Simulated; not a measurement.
# ZrO2 (Cubic zirconia, Fm-3m) under uniaxial strain along [001], part 3 of 3

Wanted: the shifts of the zone-centre modes of ZrO2 (Cubic zirconia, Fm-3m) with strain.

DFT LDA, scalar-relativistic, plane waves, PAW; PAW set soft_1.

So far, highest optical mode at the zone centre (no LO-TO term) (cm⁻¹): step 4 (zone-centre response at rest) 580; step 6 (strain 4 %) 579.

The database entry behind the starting cell differs from later determinations by our own check (about 0.5 % short), so it need not match the best structure at ambient conditions.

### Step 8. Modes of this member: uniaxial strain of -4 % along [001]

The zone-centre modes follow for uniaxial strain of -4 % along [001], with the response to a field.

Input file input.yaml:

```yaml
crystal:
  lattice:
    - [0.0, 2.531616523, 2.4127073965]
    - [2.531616523, 0.0, 2.4127073965]
    - [2.531616523, 2.531616523, 0.0]
  atoms:
    - { symbol: O, position: [0.25, 0.25, 0.25] }
    - { symbol: O, position: [0.75, 0.75, 0.75] }
    - { symbol: Zr, position: [0.0, 0.0, 0.0] }
kpoints:
  mp_grid: { grid: [8, 8, 8] }
hamiltonian:
  xc: lda
  pseudopotentials: { kind: paw, paw: { folder: soft_1 }, xc_functional: pbe }
scf:
  occupations: { method: fixed }
output:
  eigenvalues: true
phonons:
  method: dfpt
  dielectric: true
  rigid_motions: translations
```

On the command line:

```
> dft run input.yaml --threads 4 --pin off --max-ram 10240MiB --backend cpu --events-out ev --progress --plain --runs-dir out
```

Numbers of over 12 decimals in the logs are rounded to 6 here.

Log:

```text
[...]
Crystal: 3 atoms, lattice volume = 30.926 Å³
Basis set: ecut = 420 eV, 585 PW (Γ), exchange–correlation on 48×48×48 points (8 copies of the dense FFT grid, shifted against one another)
Bands: 16, of which v1, the nominal top of the filled ones, is band 12 counted from 1 (11 counted from 0)
Symmetry: 16 space group operations
k-points: 260 of 512 (irreducible under 1 space group operation, time reversal used)
[...]
optical modes at Γ + LO–TO along q̂ = [1.0000, 0.0000, 0.0000]:
      ω (cm⁻¹)  modes    IR ((D/Å)²/amu)
[...]
optical modes at Γ + LO–TO along q̂ = [0.0000, 1.0000, 0.0000]:
      ω (cm⁻¹)  modes    IR ((D/Å)²/amu)
[...]
optical modes at Γ + LO–TO along q̂ = [0.0000, 0.0000, 1.0000]:
      ω (cm⁻¹)  modes    IR ((D/Å)²/amu)
        287.99      2            66.8950
        572.79      2             0.0000
        657.56      1             0.0000
        672.61      1            30.2226
[key lines of the parts left out:]
SCF converged after 9 iterations
Free energy (F): -5193.489918 eV
Fermi energy:    13.214467 eV
```

Wall time 95 s (4 threads of Intel Xeon at 2.50GHz (Skylake/Cascade Lake), shared host); peak memory 0.76 GiB.

This step gave:

| Quantity | Value |
| --- | --- |
| sum-rule residual before enforcement | 4.04e-5 eV/Å² |
| miss of the charge sum rule | 4.24e-6 e |
| highest optical mode at the zone centre (no LO-TO term) | 657.6 cm⁻¹ |
| lowest optical zone-centre mode | 284.4 cm⁻¹ |
| mean high-frequency dielectric constant | 5.813 |
| largest Born charge (third of the trace) | 5.764 e |
| mean static dielectric constant | 32.94 |
| top of the zone-centre spectrum with the field | 687.7 cm⁻¹ |

Without the LO-TO term. Patterns of degenerate modes are one choice out of their space. Modes at Γ, with each element's share of the kinetic energy:

| mode | frequency (cm⁻¹) | symmetry | O % | Zr % |
| --- | --- | --- | --- | --- |
| 1 | 0.0 | acoustic | 26 | 74 |
| 2 | 0.0 | acoustic | 26 | 74 |
| 3 | 0.0 | acoustic | 26 | 74 |
| 4 | 284.4 | A2u | 74 | 26 |
| 5 | 288.0 | Eu | 74 | 26 |
| 6 | 288.0 | Eu | 74 | 26 |
| 7 | 572.8 | Eg | 100 | 0 |
| 8 | 572.8 | Eg | 100 | 0 |
| 9 | 657.6 | B1g | 100 | 0 |

Transverse modes. Infrared lines, with heights relative to the strongest:

| position (cm⁻¹) | label | relative intensity |
| --- | --- | --- |
| 284 | A2u | 45 |
| 288 | Eu | 100 |
| 573 | Eg | 0.0 |
| 658 | B1g | 0.0 |

Without the LO-TO term the lowest optical mode is real, 284 cm⁻¹, and the highest lies at 657.6 cm⁻¹.

For the highest optical mode at the zone centre (no LO-TO term), step 4 gave 580 cm⁻¹; this run, with strain -4 %, gives 658 cm⁻¹ (+13 %).

### Step 9. The series together

The members are set side by side, also those not shown above.

Stress is positive in compression; energies are extrapolated to zero smearing, and E0 is that at rest; the axis is the direction of the strain; the edges not held and the atoms are relaxed in each cell. State of the crystal along the series:

| strain (%) | stress along the axis (GPa) | free strain along [100] (%) | free strain along [010] (%) | E - E0 (meV/atom) | gap on mesh (eV) | ε∞ along the axis | ε∞ across the axis, mean | ε0 along the axis | ε0 across the axis, mean | largest Born charge in size, a third of the trace (e) | top mode with the field, highest of q along x, y and z (cm⁻¹) |
| --- | --- | --- | --- | --- | --- | --- | --- | --- | --- | --- | --- |
| -4 | 22.82 | 0.7313 | 0.7313 | 29.79 | 2.754 | 5.61 | 5.914 | 31.38 | 33.73 | 5.764 | 687.7 |
| -3 | 16.84 | 0.5383 | 0.5383 | 16.56 | 2.919 | 5.649 | 5.88 | 32.32 | 34.35 | 5.756 | 682.2 |
| -2 | 11.05 | 0.3519 | 0.3519 | 7.265 | 3.072 | 5.693 | 5.849 | 33.57 | 35.11 | 5.75 | 676.4 |
| -1 | 5.442 | 0.1722 | 0.1722 | 1.808 | 3.216 | 5.745 | 5.823 | 35.15 | 36.03 | 5.746 | 670.3 |
| 0 | -0.003865 | 0 | 0 | 0 | 3.351 | 5.801 | 5.801 | 37.14 | 37.14 | 5.743 | 664 |
| 1 | -5.289 | -0.1663 | -0.1663 | 1.747 | 3.227 | 5.864 | 5.783 | 39.63 | 38.46 | 5.742 | 660.8 |
| 2 | -10.43 | -0.3249 | -0.3249 | 6.945 | 3.095 | 5.931 | 5.769 | 42.77 | 40.02 | 5.742 | 657.2 |
| 3 | -15.43 | -0.4762 | -0.4762 | 15.43 | 2.958 | 6.004 | 5.759 | 46.77 | 41.9 | 5.744 | 653.2 |
| 4 | -20.29 | -0.6199 | -0.6199 | 27.07 | 2.815 | 6.083 | 5.753 | 51.99 | 44.14 | 5.747 | 648.8 |

Without the LO-TO term; optical modes are counted from below at rest and tracked from member to member by their patterns, and modes that stay within 0.3 cm⁻¹ of each other stand once; labels, where given, are those at rest, then, where named, those of the strained cell; the edges not held and the atoms are relaxed in each cell. Optical modes along the series:

| strain (%) | optical mode 1 T1u to A2u single part (cm⁻¹) | optical mode 2 T1u to Eu pair part (cm⁻¹) | optical mode 3 T2g single part (cm⁻¹) | optical mode 4 T2g to Eg pair part (cm⁻¹) |
| --- | --- | --- | --- | --- |
| -4 | 284.4 | 288 | 657.6 | 572.8 |
| -3 | 280.5 | 282.2 | 637.8 | 575.7 |
| -2 | 275.6 | 276.1 | 618.3 | 577.9 |
| -1 | 269.5 | 269.5 | 599.2 | 579.4 |
| 0 | 262.4 | 262.4 | 580.3 | 580.3 |
| 1 | 254.2 | 255 | 561.5 | 580.7 |
| 2 | 244.8 | 247 | 542.8 | 580.7 |
| 3 | 234 | 238.7 | 524.1 | 580.2 |
| 4 | 221.9 | 229.8 | 505.3 | 579.4 |

Value and slope at zero strain of a cubic (a lower polynomial where under five rows exist) through the rows within 2 % of rest. Slopes at rest:

| mode | frequency (cm⁻¹) | shift per percent of strain (cm⁻¹) | shift per GPa of compressive stress (cm⁻¹) |
| --- | --- | --- | --- |
| optical mode 1 T1u to A2u single part | 262.4 | -7.68 | 1.43 |
| optical mode 2 T1u to Eu pair part | 262.4 | -7.25 | 1.35 |
| optical mode 3 T2g single part | 580.3 | -18.82 | 3.51 |
| optical mode 4 T2g to Eg pair part | 580.3 | 0.67 | -0.13 |

### Step 10. Outcome

```yaml
members: 9
highest_optical_mode_at_the_zone_centre_no_lo_to_term_at_rest: 580.3 cm⁻¹
young_s_modulus_along_001: 536 GPa
optical_mode_1_t1u_to_a2u_single_part_shift_per_percent: -7.68 cm⁻¹
optical_mode_2_t1u_to_eu_pair_part_shift_per_percent: -7.25 cm⁻¹
optical_mode_3_t2g_single_part_shift_per_percent: -18.82 cm⁻¹
optical_mode_4_t2g_to_eg_pair_part_shift_per_percent: 0.67 cm⁻¹
```

What this shows: The stress changes by 5.36 GPa for each percent, a Young’s modulus of 536 GPa along [001]. For each percent the free edge responds with -0.17 %. The strain lowers the symmetry: the level at 580.3 cm⁻¹ splits, into 657.6 and 572.8 cm⁻¹ at -4 %. Within 2 % of rest optical mode 4 T2g to Eg pair part bends away from a straight line, so a single slope holds only near rest. The fastest shift in the table of slopes is -18.8 cm⁻¹ for each percent (optical mode 3 T2g single part), or 3.5 cm⁻¹ for each GPa of compressive stress. For small strain, the measured shift of a line that Raman or infrared light can see, divided by its slope, estimates the stress, if the state of stress is of this kind. For infrared-active modes these slopes hold for the transverse lines; longitudinal ones carry the field and shift otherwise. These are harmonic frequencies at zero temperature: anharmonic shifts, linewidths and thermal expansion are left out. The PAW files were made for PBE; the program adapts parts of them to the functional of the run, but their partial waves stay those of PBE, an approximation that was not tested in this session. Only the zone centre was solved, so an instability at another wavevector cannot show here. The cubic phase of this oxide is a high-temperature one, known to be unstable at zero temperature to an oxygen mode at X.

[Logs are printed without paths, hosts, clocks, repeated set-up lines and the standing remarks that a program may print on its own settings, such as how far it seeks lower states.]

[Hosts, paths, dates, database ids (printed as entryN), source tags and the programs' standing remarks are cut or masked in the printed files.]
